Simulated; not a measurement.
# Charge state 0 of Cd_i (6-fold void) in CdSe (P6_3mc)

Wanted: the geometry of Cd_i (6-fold void) at charge 0 in CdSe (P6_3mc), and the states that it brings. We take a cell of 72 host atoms with 1 Cd put in.

Calculated with an electronic-structure code; plane-wave PAW DFT, r2SCAN; relaxation and single points of a defect supercell.

## Step 1: Starting point

The cell holds 73 atoms: 37 Cd and 36 Se. Cell: a = 13.023 Å, b = 13.023 Å, c = 14.159 Å, α = 90.0°, β = 90.0°, γ = 120.0°. It derives from CdSe (space group P6_3mc). Nearest the centre at fractional (0.278, 0.722, 0.094): Cd73 at 0.00 Å, Cd18 at 2.54 Å, Se24 at 2.54 Å, Cd41 at 2.55 Å, Se43 at 2.55 Å, Se11 at 2.55 Å, Cd9 at 2.55 Å, Cd42 at 3.98 Å.

As a file:

```xyz
73
Lattice="13.0227 0.0000 0.0000 -6.5113 11.2780 0.0000 0.0000 0.0000 14.1593" Properties=species:S:1:pos:R:3 pbc="T T T"
Cd    0.0000    2.5062    0.0004
Cd    2.1704    1.2531    3.5402
Se    0.0000    2.5062    2.6615
Se    2.1704    1.2531    6.2014
Cd    0.0000    2.5062    7.0801
Cd    2.1704    1.2531   10.6199
Se    0.0000    2.5062    9.7412
Se    2.1704    1.2531   13.2810
Cd   -2.1704    6.2655    0.0004
Cd    0.0000    5.0124    3.5402
Se   -2.1704    6.2655    2.6615
Se    0.0000    5.0124    6.2014
Cd   -2.1704    6.2655    7.0801
Cd    0.0000    5.0124   10.6199
Se   -2.1704    6.2655    9.7412
Se    0.0000    5.0124   13.2810
Cd   -4.3409   10.0249    0.0004
Cd   -2.1704    8.7718    3.5402
Se   -4.3409   10.0249    2.6615
Se   -2.1704    8.7718    6.2014
Cd   -4.3409   10.0249    7.0801
Cd   -2.1704    8.7718   10.6199
Se   -4.3409   10.0249    9.7412
Se   -2.1704    8.7718   13.2810
Cd    4.3409    2.5062    0.0004
Cd    6.5113    1.2531    3.5402
Se    4.3409    2.5062    2.6615
Se    6.5113    1.2531    6.2014
Cd    4.3409    2.5062    7.0801
Cd    6.5113    1.2531   10.6199
Se    4.3409    2.5062    9.7412
Se    6.5113    1.2531   13.2810
Cd    2.1704    6.2655    0.0004
Cd    4.3409    5.0124    3.5402
Se    2.1704    6.2655    2.6615
Se    4.3409    5.0124    6.2014
Cd    2.1704    6.2655    7.0801
Cd    4.3409    5.0124   10.6199
Se    2.1704    6.2655    9.7412
Se    4.3409    5.0124   13.2810
Cd    0.0000   10.0249    0.0004
Cd    2.1704    8.7718    3.5402
Se    0.0000   10.0249    2.6615
Se    2.1704    8.7718    6.2014
Cd    0.0000   10.0249    7.0801
Cd    2.1704    8.7718   10.6199
Se    0.0000   10.0249    9.7412
Se    2.1704    8.7718   13.2810
Cd    8.6818    2.5062    0.0004
Cd   10.8522    1.2531    3.5402
Se    8.6818    2.5062    2.6615
Se   10.8522    1.2531    6.2014
Cd    8.6818    2.5062    7.0801
Cd   10.8522    1.2531   10.6199
Se    8.6818    2.5062    9.7412
Se   10.8522    1.2531   13.2810
Cd    6.5113    6.2655    0.0004
Cd    8.6818    5.0124    3.5402
Se    6.5113    6.2655    2.6615
Se    8.6818    5.0124    6.2014
Cd    6.5113    6.2655    7.0801
Cd    8.6818    5.0124   10.6199
Se    6.5113    6.2655    9.7412
Se    8.6818    5.0124   13.2810
Cd    4.3409   10.0249    0.0004
Cd    6.5113    8.7718    3.5402
Se    4.3409   10.0249    2.6615
Se    6.5113    8.7718    6.2014
Cd    4.3409   10.0249    7.0801
Cd    6.5113    8.7718   10.6199
Se    4.3409   10.0249    9.7412
Se    6.5113    8.7718   13.2810
Cd   -1.0773    8.1406    1.3310
```

Screening for the image-charge correction: ε∞ = (8.02, 8.02, 8.09), ε0 = (11.43, 11.43, 12.09), computed on the host (DFPT, PBEsol, on the r2SCAN cell), and a cell off the functional's own equilibrium shifts the ionic part.

The cell's shortest repeat is 13.0 Å.

The run is spin-polarised, with the moment locked to 2 μB.

## Step 2: Geometry, r2SCAN

Each atom starts 0.05 Å or so off its site in a random direction: a symmetric start keeps its symmetry, and would miss off-centre moves and Jahn–Teller distortions. Forces are taken at one point at (¼, ¼, ¼). The moment is locked at 2 μB to get this spin state; other moments, where tried, are runs of their own.

q0_M2.relax/input.yaml reads:

```yaml
crystal:
  lattice:
    - [4.34089859, 0.0, 0.0]
    - [-2.1704493, 3.75932846, 0.0]
    - [0.0, 0.0, 7.07966368]
  atoms:
    - { symbol: Cd, position: [0.33333333, 0.66666667, 5.722e-05] }
    - { symbol: Cd, position: [0.66666667, 0.33333333, 0.50005722] }
    - { symbol: Se, position: [0.33333333, 0.66666667, 0.37594278] }
    - { symbol: Se, position: [0.66666667, 0.33333333, 0.87594278] }
  supercell: [3, 3, 2]
  defects:
    - { interstitial: { symbol: Cd, position: [0.278183, 0.721817, 0.094] } }
basis:
  ecutwfc: 500
  xc_grid: 2
hamiltonian:
  xc: r2scan
  pseudopotentials: { kind: paw, paw: { folder: soft_1 } }
kpoints:
  mp_grid: { grid: [1, 1, 1], shift: [0.25, 0.25, 0.25] }
magnetization:
  spin_polarized: true
  initial_magnetization: 2
  spin_locking: { lock_magnetization: hard }
scf:
  occupations: { method: fixed }
  max_iter: 60
output:
  forces: true
  charged_corrections:
    epsilon: [8.02, 8.02, 8.09]
    static_epsilon: [11.43, 11.43, 12.09]
relax:
  f_tol: 0.02
  max_steps: 80
  random_displacement: { amplitude: 0.05, seed: 3712 }
checkpoint:
  write: "../q0_M2.relax.run"
  compress: false
  write_wavefunctions: true
  write_every: 100000
```

The run is started by

```sh
$ dft run input.yaml --threads 6 --pin off --max-ram 37683MiB --backend cuda --events-out ev --progress --plain --runs-dir out
```

Numbers of over 12 decimals in the logs are rounded to 6 here.

The log of the run:

```text
[... repeated set-up lines and file paths are left out, and long positions are rounded to six places ...]
Warning: This run holds its total moment fixed (magnetization.spin_locking.lock_magnetization: hard) and mixes its density by anderson or broyden (scf.mixing.algorithm, typed or taken by auto). [...]
Engine: dft, x86_64-unknown-linux-gnu
Pseudopotentials: kind: paw
Pseudopotential: Cd, paw, valence charge 20, recommended cutoff 500 eV (meta_gga), soft_1/Cd.paw
Pseudopotential: Se, paw, valence charge 16, recommended cutoff 500 eV (meta_gga), soft_1/Se.paw
Functional definition: r2SCAN
  parameter k0 = 0.174
  parameter k1 = 0.065
  parameter a1 = 4.9479
  exchange = r2scan_x(k0 = k0, k1 = k1, a1 = a1)
  correlation = r2scan_c
device memory: the entry about to start is reckoned to put 18.1 GiB on a device that reports 60.8 GiB free
GPU FFT provider: cuFFT
GPU libraries: cuBLAS 13.8.2, cuFFT 12.4.0, cuSOLVER 12.3.4
Crystal: 73 atoms, lattice volume = 2079.577 Å³
Basis set: ecut = 500 eV, 52785 PW (Γ), exchange–correlation on 192×192×216 points (8 copies of the dense FFT grid, shifted against one another)
Bands: 791, of which v1, the nominal top of the filled ones, is band 658 counted from 1 (657 counted from 0)
Symmetry: 1 space group operations
k-points: 1
Non-local potential: Cd, projectors of the file, l = 0: 3, l = 1: 2, l = 2: 2, l = 3: 1
Non-local potential: Se, projectors of the file, l = 0: 2, l = 1: 2, l = 2: 3, l = 3: 1
PAW form: soft (Blöchl's): semilocal exchange-correlation on the pseudo side does not see the compensation charge
PAW frozen core: Cd, regenerated for the run's functional (the file was generated under x = pbe(κ = 0.804, μ = 0.219515), c = pbe(β = 0.066725))
PAW frozen core: Se, regenerated for the run's functional (the file was generated under x = pbe(κ = 0.804, μ = 0.219515), c = pbe(β = 0.066725))
PAW one-centre angular grid: Cd, 590 points (default); XC on 160 Gauss nodes
PAW one-centre angular grid: Se, 590 points (default); XC on 160 Gauss nodes
Initial density: superposition of atomic densities (chi_scale 0.1, normalization cell, long waves kept (reshape's long-wave potential 0.24 eV rms))
Starting moments: Σ|m| = 2 μB on 73 of 73 sites
Initial wavefunctions: pseudopotential atomic-orbital guess
GPU buffer pool allocated for 995328 grid points (all kernels)
GPU transforms: local potential and band sums: pruned to the plane-wave sphere, on 96×96×108
Functional: x = r2scan, c = r2scan; τ floored in thin density (d = 2e-4 eV/Å³)
SCF iter   1: F=—  HF=-503203.527772 eV  |F-HF|=—  |Δ(HF+E_count)|=         —  Δρ=2.58e-2 (↑2.58e-2 ↓2.56e-2)  dr2=5.37e1  dr2_τ=3.33e-2  dr2_m=1.12e-1  M=2.000 μB ∫|m|=2.021 μB  β_m=1.20  ethr=3.10e-3  ⟨swp⟩=4.0  Hψ=4452  notcnv=0  defer=256
preconditioner: auto → Resta (q_TF=auto, 2.528 Å⁻¹)  ε∞=3.5  [insulator: Δε(μ)=0.200 eV  Ē_g=13.257 eV  n_scr=562 (ndim 8)  ℏωp=20.9 eV  f_vac=0.171  ε∞_Penn≈3.5]
spin=Collinear: Resta preconditioning applied to the charge; magnetization (m = ρ↑ − ρ↓) channel mixes plain (no charge-response kernel on spin).
SCF iter   2: F=—  HF=-503192.757344 eV  |F-HF|=—  |Δ(HF+E_count)|=    1.08e1  Δρ=1.57e-2 (↑1.55e-2 ↓1.57e-2)  dr2=1.77e1  dr2_τ=1.59e-1  dr2_m=5.17e-3  M=2.000 μB ∫|m|=2.111 μB  β_m=1.20  ethr=3.10e-3  ⟨swp⟩=2.5  Hψ=2358  notcnv=0  defer=255  κ⁻¹=1.0e0(r=1)
SCF iter   3: F=—  HF=-503188.709888 eV  |F-HF|=—  |Δ(HF+E_count)|=    4.05e0  Δρ=6.54e-3 (↑6.54e-3 ↓6.09e-3)  dr2=1.91e0  dr2_τ=1.04e-2  dr2_m=8.23e-3  M=2.000 μB ∫|m|=2.147 μB  β_m=1.20  ethr=1.35e-3  ⟨swp⟩=3.0  Hψ=2145  notcnv=0  defer=262  κ⁻¹=2.1e-2(r=2)
SCF iter   4: F=—  HF=-503188.573442 eV  |F-HF|=—  |Δ(HF+E_count)|=   1.36e-1  Δρ=3.55e-3 (↑3.16e-3 ↓3.55e-3)  dr2=5.87e-1  dr2_τ=2.68e-3  dr2_m=4.75e-3  M=2.000 μB ∫|m|=2.123 μB  β_m=1.20  ethr=1.45e-4  ⟨swp⟩=2.0  Hψ=1873  notcnv=0  defer=261  κ⁻¹=1.1e-2(r=3)
SCF iter   5: F=—  HF=-503188.623730 eV  |F-HF|=—  |Δ(HF+E_count)|=   5.03e-2  Δρ=6.99e-4 (↑6.99e-4 ↓6.57e-4)  dr2=6.82e-2  dr2_τ=2.18e-4  dr2_m=8.68e-4  M=2.000 μB ∫|m|=2.120 μB  β_m=1.20  ethr=4.46e-5  ⟨swp⟩=3.0  Hψ=2574  notcnv=0  defer=262  κ⁻¹=1.3e-3(r=4)
SCF iter   6: F=—  HF=-503188.640677 eV  |F-HF|=—  |Δ(HF+E_count)|=   1.69e-2  Δρ=4.41e-4 (↑4.41e-4 ↓4.25e-4)  dr2=2.77e-2  dr2_τ=6.22e-5  dr2_m=1.37e-4  M=2.000 μB ∫|m|=2.129 μB  β_m=1.20  ethr=5.18e-6  ⟨swp⟩=3.0  Hψ=1992  notcnv=0  defer=262  κ⁻¹=4.4e-4(r=5)
SCF iter   7: F=—  HF=-503188.634358 eV  |F-HF|=—  |Δ(HF+E_count)|=   6.32e-3  Δρ=2.51e-4 (↑2.27e-4 ↓2.51e-4)  dr2=4.46e-3  dr2_τ=2.45e-5  dr2_m=8.82e-5  M=2.000 μB ∫|m|=2.132 μB  β_m=1.20  ethr=2.10e-6  ⟨swp⟩=3.0  Hψ=2573  notcnv=0  defer=262  κ⁻¹=5.1e-5(r=6)
SCF iter   8: F=—  HF=-503188.649393 eV  |F-HF|=—  |Δ(HF+E_count)|=   1.50e-2  Δρ=1.67e-4 (↑1.63e-4 ↓1.67e-4)  dr2=1.72e-3  dr2_τ=7.88e-6  dr2_m=4.22e-6  M=2.000 μB ∫|m|=2.128 μB  β_m=1.20  ethr=3.39e-7  ⟨swp⟩=2.5  Hψ=2537  notcnv=0  defer=262  κ⁻¹=1.9e-5(r=7)
SCF iter   9: F=—  HF=-503188.650079 eV  |F-HF|=—  |Δ(HF+E_count)|=   6.86e-4  Δρ=5.95e-5 (↑5.95e-5 ↓5.80e-5)  dr2=2.84e-4  dr2_τ=2.30e-6  dr2_m=3.89e-6  M=2.000 μB ∫|m|=2.128 μB  β_m=1.20  ethr=1.30e-7  ⟨swp⟩=2.0  Hψ=2150  notcnv=0  defer=262  κ⁻¹=3.9e-6(r=8)
SCF iter  10: F=—  HF=-503188.650214 eV  |F-HF|=—  |Δ(HF+E_count)|=   1.36e-4  Δρ=3.54e-5 (↑3.54e-5 ↓3.47e-5)  dr2=1.23e-4  dr2_τ=8.06e-7  dr2_m=2.58e-7  M=2.000 μB ∫|m|=2.128 μB  β_m=1.20  ethr=2.16e-8  ⟨swp⟩=2.0  Hψ=2149  notcnv=0  defer=262  κ⁻¹=2.3e-6(r=8)
SCF iter  11: F=—  HF=-503188.650280 eV  |F-HF|=—  |Δ(HF+E_count)|=   6.52e-5  Δρ=1.33e-5 (↑1.27e-5 ↓1.33e-5)  dr2=9.87e-6  dr2_τ=9.26e-8  dr2_m=1.86e-7  M=2.000 μB ∫|m|=2.128 μB  β_m=1.20  ethr=7.60e-10  ⟨swp⟩=2.0  Hψ=5137  notcnv=0  κ⁻¹=5.3e-6(r=8)
SCF iter  12: F=-503188.650287 eV  HF=-503188.650284 eV  |F-HF|=2.16e-6  |Δ(HF+E_count)|=   4.77e-6  Δρ=9.97e-6 (↑9.97e-6 ↓9.43e-6)  dr2=4.41e-6  dr2_τ=3.46e-8  dr2_m=2.47e-8  M=2.000 μB ∫|m|=2.128 μB  ethr=7.50e-10  ⟨swp⟩=3.0  Hψ=3538  notcnv=0
SCF 1 converged in 12 iterations: F = -503188.650287 eV  dr2 = 4.41e-6
  greatest PAW one-centre occupation: 1.002 electrons in one spin orbital (limit 2), on the Cd atom at site 72 (counted from 0), in its partial waves of l = 0
relax step   1: F+E_penalty+E_count = -503188.65028652 eV  Δ(F+E_penalty+E_count) = +0.000e0 eV  max|allowed force component| = 3.005e0 eV/Å  Δτ_max = 0.0000 Å  (12 SCF iters, dr2 threshold 1.00e-5 eV, accepted)
[... the SCF cycles and remarks between the steps are left out from here to the last step ...]
relax step   2: F+E_penalty+E_count = -503190.46069400 eV  Δ(F+E_penalty+E_count) = -1.810e0 eV  max|allowed force component| = 8.231e-1 eV/Å  Δτ_max = 0.1949 Å  (8 SCF iters, dr2 threshold 1.00e-4 eV, accepted)
relax step   3: F+E_penalty+E_count = -503190.80237572 eV  Δ(F+E_penalty+E_count) = -3.417e-1 eV  max|allowed force component| = 5.774e-1 eV/Å  Δτ_max = 0.1949 Å  (8 SCF iters, dr2 threshold 4.23e-5 eV, accepted)
relax step   4: F+E_penalty+E_count = -503190.96139901 eV  Δ(F+E_penalty+E_count) = -1.590e-1 eV  max|allowed force component| = 4.591e-1 eV/Å  Δτ_max = 0.1946 Å  (8 SCF iters, dr2 threshold 2.50e-5 eV, accepted)
relax step   5: F+E_penalty+E_count = -503191.08154895 eV  Δ(F+E_penalty+E_count) = -1.201e-1 eV  max|allowed force component| = 3.497e-1 eV/Å  Δτ_max = 0.1919 Å  (7 SCF iters, dr2 threshold 1.00e-4 eV, accepted)
relax step   6: F+E_penalty+E_count = -503191.17281983 eV  Δ(F+E_penalty+E_count) = -9.127e-2 eV  max|allowed force component| = 2.339e-1 eV/Å  Δτ_max = 0.2000 Å  (7 SCF iters, dr2 threshold 7.10e-5 eV, accepted)
relax step   7: F+E_penalty+E_count = -503191.22718149 eV  Δ(F+E_penalty+E_count) = -5.436e-2 eV  max|allowed force component| = 7.713e-2 eV/Å  Δτ_max = 0.2000 Å  (8 SCF iters, dr2 threshold 2.45e-5 eV, accepted)
relax step   8: F+E_penalty+E_count = -503191.23406649 eV  Δ(F+E_penalty+E_count) = -6.885e-3 eV  max|allowed force component| = 9.693e-3 eV/Å  Δτ_max = 0.0842 Å  (9 SCF iters, dr2 threshold 6.47e-7 eV, accepted)
iter 1 solved again at ethr=3.27e-11 eV; its pass at ethr=3.10e-3 eV (dr2=4.30e-7 eV) is discarded
SCF iter   1: F=—  HF=-503191.234065 eV  |F-HF|=—  |Δ(HF+E_count)|=         —  Δρ=3.51e-6 (↑3.51e-6 ↓3.51e-6)  dr2=4.30e-7  dr2_τ=7.63e-9  dr2_m=2.40e-9  M=2.000 μB ∫|m|=2.128 μB  β_m=1.20  ethr=3.27e-11  ⟨swp⟩=2.0  Hψ=4192  notcnv=0  defer=258
SCF iter   2: F=—  HF=-503191.234066 eV  |F-HF|=—  |Δ(HF+E_count)|=   4.12e-7  Δρ=2.73e-6 (↑2.72e-6 ↓2.73e-6)  dr2=2.77e-7  dr2_τ=4.06e-9  dr2_m=1.27e-10  M=2.000 μB ∫|m|=2.128 μB  β_m=1.20  ethr=3.27e-11  ⟨swp⟩=2.0  Hψ=2640  notcnv=0  defer=258  κ⁻¹=1.0e0(r=1)
SCF iter   3: F=-503191.234066 eV  HF=-503191.234066 eV  |F-HF|=8.44e-9  |Δ(HF+E_count)|=   5.18e-7  Δρ=9.63e-7 (↑9.63e-7 ↓9.45e-7)  dr2=4.87e-8  dr2_τ=7.28e-10  dr2_m=4.92e-10  M=2.000 μB ∫|m|=2.128 μB  ethr=7.60e-12  ⟨swp⟩=2.0  Hψ=5188  notcnv=0
SCF 9 converged in 3 iterations: F = -503191.234066 eV  dr2 = 4.87e-8
relax step   9: F+E_penalty+E_count = -503191.23406642 eV  Δ(F+E_penalty+E_count) = +7.090e-8 eV  max|allowed force component| = 9.261e-3 eV/Å  Δτ_max = 0.0000 Å  (3 SCF iters, accepted)
NSCF: frozen V_eff on 1 k-points
the band table was solved once a step of the walk had ended and its energy, with any forces and stress, was formed, with the checks that follow a solve (6279 applications of the Hamiltonian). They found nothing against the state; [...]
iter 1 solved again at ethr=3.70e-12 eV; its pass at ethr=3.10e-3 eV (dr2=4.87e-8 eV) is discarded
SCF iter   1: F=—  HF=-503191.234066 eV  |F-HF|=—  |Δ(HF+E_count)|=         —  Δρ=9.63e-7 (↑9.63e-7 ↓9.44e-7)  dr2=4.87e-8  dr2_τ=7.28e-10  dr2_m=4.90e-10  M=2.000 μB ∫|m|=2.128 μB  β_m=1.20  ethr=3.70e-12  ⟨swp⟩=2.0  Hψ=5706  notcnv=0
SCF iter   2: F=-503191.234066 eV  HF=-503191.234066 eV  |F-HF|=5.30e-9  |Δ(HF+E_count)|=   1.01e-8  Δρ=6.75e-7 (↑6.73e-7 ↓6.75e-7)  dr2=2.79e-8  dr2_τ=5.08e-11  dr2_m=2.25e-11  M=2.000 μB ∫|m|=2.128 μB  ethr=3.70e-12  ⟨swp⟩=3.0  Hψ=2922  notcnv=0
SCF 10 converged in 2 iterations: F = -503191.234066 eV  dr2 = 2.79e-8
NSCF: frozen V_eff on 1 k-points
the band table was solved once a step of the walk had ended and its energy, with any forces and stress, was formed, with the checks that follow a solve (4806 applications of the Hamiltonian). They found nothing against the state; [...]
SCF converged after 2 iterations
Stability not checked: this state was not tested for a lower state beside it, because the mixer in use, unlike msr1, does not test its closes by its own steps (another_mixer; see scf.mixing.algorithm and scf.lower_state_search)
Magnetization: 2.0000 μB (659.0000 up, 657.0000 down)
Absolute magnetization: 2.1220 μB (∫|ρ↑−ρ↓|, with the PAW one-centre terms)
Spin contamination: 0.0028 ħ² per cell (⟨S²⟩ above its minimum at these occupations)
Per-site moments (μB) at R_I (Å): [(0.00669657, 1.090494), (0.00552602, 1.093270), (0.00935626, 1.083805), [... 70 left out ...]
Free energy (F): -503191.234066 eV
Harris-Foulkes:  -503191.234066 eV  (|F-HF|=5.30e-9)
Internal energy: -503191.234066 eV  (E = F + TS)
E sigma→0 (E₀):  -503191.234066 eV
Fermi energy:    8.889011 (↑ 9.160506, ↓ 6.608109) eV
--- Per-component energies (eV) ---
  E_band       = -34349.076393
  E_kinetic    = 20303.683910
  E_local      = -244386.759940  (includes V_loc(G=0)·N_el)
  E_nonlocal   = -8252.235395
  E_hartree    = 118715.932078
  E_xc         = -8407.328713
  E_vxc        = -11513.925952  (∫ρ·V_xc dr)
  E_paw        = -229617.345097  (= ΣΔE_a)
  E_vpaw       = -28656.128543  (= ΣTr[D̂ρ^β])
  E_aug_tail   = 0.000243  (compensation charges beyond the density's cutoff)
  E_vtau       = 724.424038  (kinetic-family band-sum trace: ∫τ·v_τ [+ j·A + Jᵃ·Aᵃ] dr)
  E_ewald      = -151462.753497
  E_core_change = -84.427656  (= ΣΔE_core)
  E_smearing   = -0.000000  (= −TS)
  E_closure    = -0.000000  (closes the sum)
  Σ components = -503191.234066   (vs F -503191.234066, Δ=0.00e0)
--- Forces (eV/Å), atoms counted from 1 ---
  atom   1  Cd     0.00150975    -0.00212790     0.00662735
  atom   2  Cd    -0.00225182     0.00351004     0.00055322
  [... 6 atoms left out ...]
  atom   9  Cd    -0.00134730    -0.00183808     0.00543545
  [... 1 atom left out ...]
  atom  11  Se     0.00115313     0.00036169     0.00139101
  [... 4 atoms left out ...]
  atom  16  Se     0.00095460     0.00546645    -0.00639674
  [... 1 atom left out ...]
  atom  18  Cd     0.00068095     0.00025016    -0.00913327
  [... 5 atoms left out ...]
  atom  24  Se    -0.00723315     0.00457546    -0.00522561
  [... 16 atoms left out ...]
  atom  41  Cd     0.00043375     0.00358728     0.00548869
  atom  42  Cd    -0.00150068    -0.00069623     0.00379522
  atom  43  Se     0.00029616    -0.00069858     0.00283044
  [... 4 atoms left out ...]
  atom  48  Se    -0.00291353    -0.00473761    -0.00691085
  [... 24 atoms left out ...]
  atom  73  Cd     0.00154847     0.00053326     0.00309438
  max |Σ_I F_I| component: 8.54e-4 eV/Å
--- Band table (eV) ---
  k-point 0 ↑: bands = ["-97.8268", "-97.7350", "-97.7348", "-97.7337", [... 783 left out ...] "15.2522", "15.2670", "15.3132", "15.3615"]
  k-point 0 ↓: bands = ["-97.8057", "-97.7280", "-97.7279", "-97.7271", [... 783 left out ...] "15.2818", "15.2956", "15.3380", "15.3900"]
--- Relaxed structure (9 steps of the walk, 9 accepted, 0 SCFs on fresh bases) ---
  F+E_penalty+E_count = -503191.23406642 eV   max|allowed force component| = 9.261e-3 eV/Å
  atoms:
    - { symbol: Cd, position: [0.109711, 0.222215, -0.000974] }
    - { symbol: Cd, position: [0.220950, 0.110905, 0.250814] }
    [... 6 atoms left out ...]
    - { symbol: Cd, position: [0.098797, 0.551227, -0.006812] }
    [... 1 atom left out ...]
    - { symbol: Se, position: [0.106600, 0.554657, 0.190206] }
    [... 4 atoms left out ...]
    - { symbol: Se, position: [0.220486, 0.444184, 0.937349] }
    [... 1 atom left out ...]
    - { symbol: Cd, position: [0.218529, 0.781828, 0.255932] }
    [... 5 atoms left out ...]
    - { symbol: Se, position: [0.220479, 0.778847, 0.936622] }
    [... 16 atoms left out ...]
    - { symbol: Cd, position: [0.448577, 0.899268, -0.007635] }
    - { symbol: Cd, position: [0.561405, 0.781248, 0.254702] }
    - { symbol: Se, position: [0.444873, 0.892121, 0.189105] }
    [... 4 atoms left out ...]
    - { symbol: Se, position: [0.557291, 0.779713, 0.936407] }
    [... 24 atoms left out ...]
    - { symbol: Cd, position: [0.331263, 0.666797, 0.097209] }
```

The job ended after 63 s (1 × NVIDIA H100 80GB HBM3 with 6 threads of AMD EPYC 7R13 (Zen 3), shared host; peak memory 6.8 GiB).

Step by step:

| step | energy less that of the first step (eV) | largest force component (eV/Å) |
| --- | --- | --- |
| 1 | 0.0000 | 3.0045 |
| 2 | -1.8104 | 0.8231 |
| 3 | -2.1521 | 0.5774 |
| 4 | -2.3111 | 0.4591 |
| 5 | -2.4313 | 0.3497 |
| 6 | -2.5225 | 0.2339 |
| 7 | -2.5769 | 0.0771 |
| 8 | -2.5838 | 0.0097 |
| 9 | -2.5838 | 0.0093 |

The atoms that moved most (Å, from the sites as typed, ahead of the random displacement, the mean shift of all atoms taken out):

| atom | dx | dy | dz | length |
| --- | --- | --- | --- | --- |
| Cd73 | 1.047 | -0.618 | 0.043 | 1.217 |
| Cd9 | -0.134 | -0.046 | -0.099 | 0.173 |
| Cd41 | -0.016 | 0.120 | -0.111 | 0.164 |
| Cd33 | 0.072 | -0.033 | -0.102 | 0.129 |
| Cd18 | -0.077 | 0.048 | 0.081 | 0.122 |
| Cd58 | -0.087 | -0.038 | 0.050 | 0.108 |
| Se64 | -0.089 | -0.026 | -0.033 | 0.098 |
| Cd10 | -0.011 | -0.066 | 0.066 | 0.094 |

The largest force component ends at 0.0093 eV/Å, within the tolerance of 0.02 eV/Å. The energy fell by 2.58 eV, counted from the randomly displaced start.

Neighbours of Cd73 at the end:

| atom | distance (Å) |
| --- | --- |
| Se43 | 2.855 |
| Se11 | 2.855 |
| Se35 | 2.873 |
| Cd33 | 3.001 |
| Cd9 | 3.007 |
| Cd41 | 3.013 |
| Se16 | 3.380 |
| Se24 | 3.389 |
| Cd10 | 3.409 |
| Cd18 | 3.413 |
| Se48 | 3.418 |
| Cd42 | 3.422 |

(Continued in part 2 of 2.)

[Logs are printed without paths, hosts, clocks, repeated set-up lines and the standing remarks that a program may print on its own settings, such as how far it seeks lower states.]

[Hosts, paths, dates, database ids (printed as entryN), source tags and the programs' standing remarks are cut or masked in the printed files.]

[A defect's name tells the site on which it was built; relaxed atoms can leave that site.]

[For some hosts the program warned that the k-mesh of the response run may be too coarse for force constants and the static dielectric constant; such warnings are not shown here.]
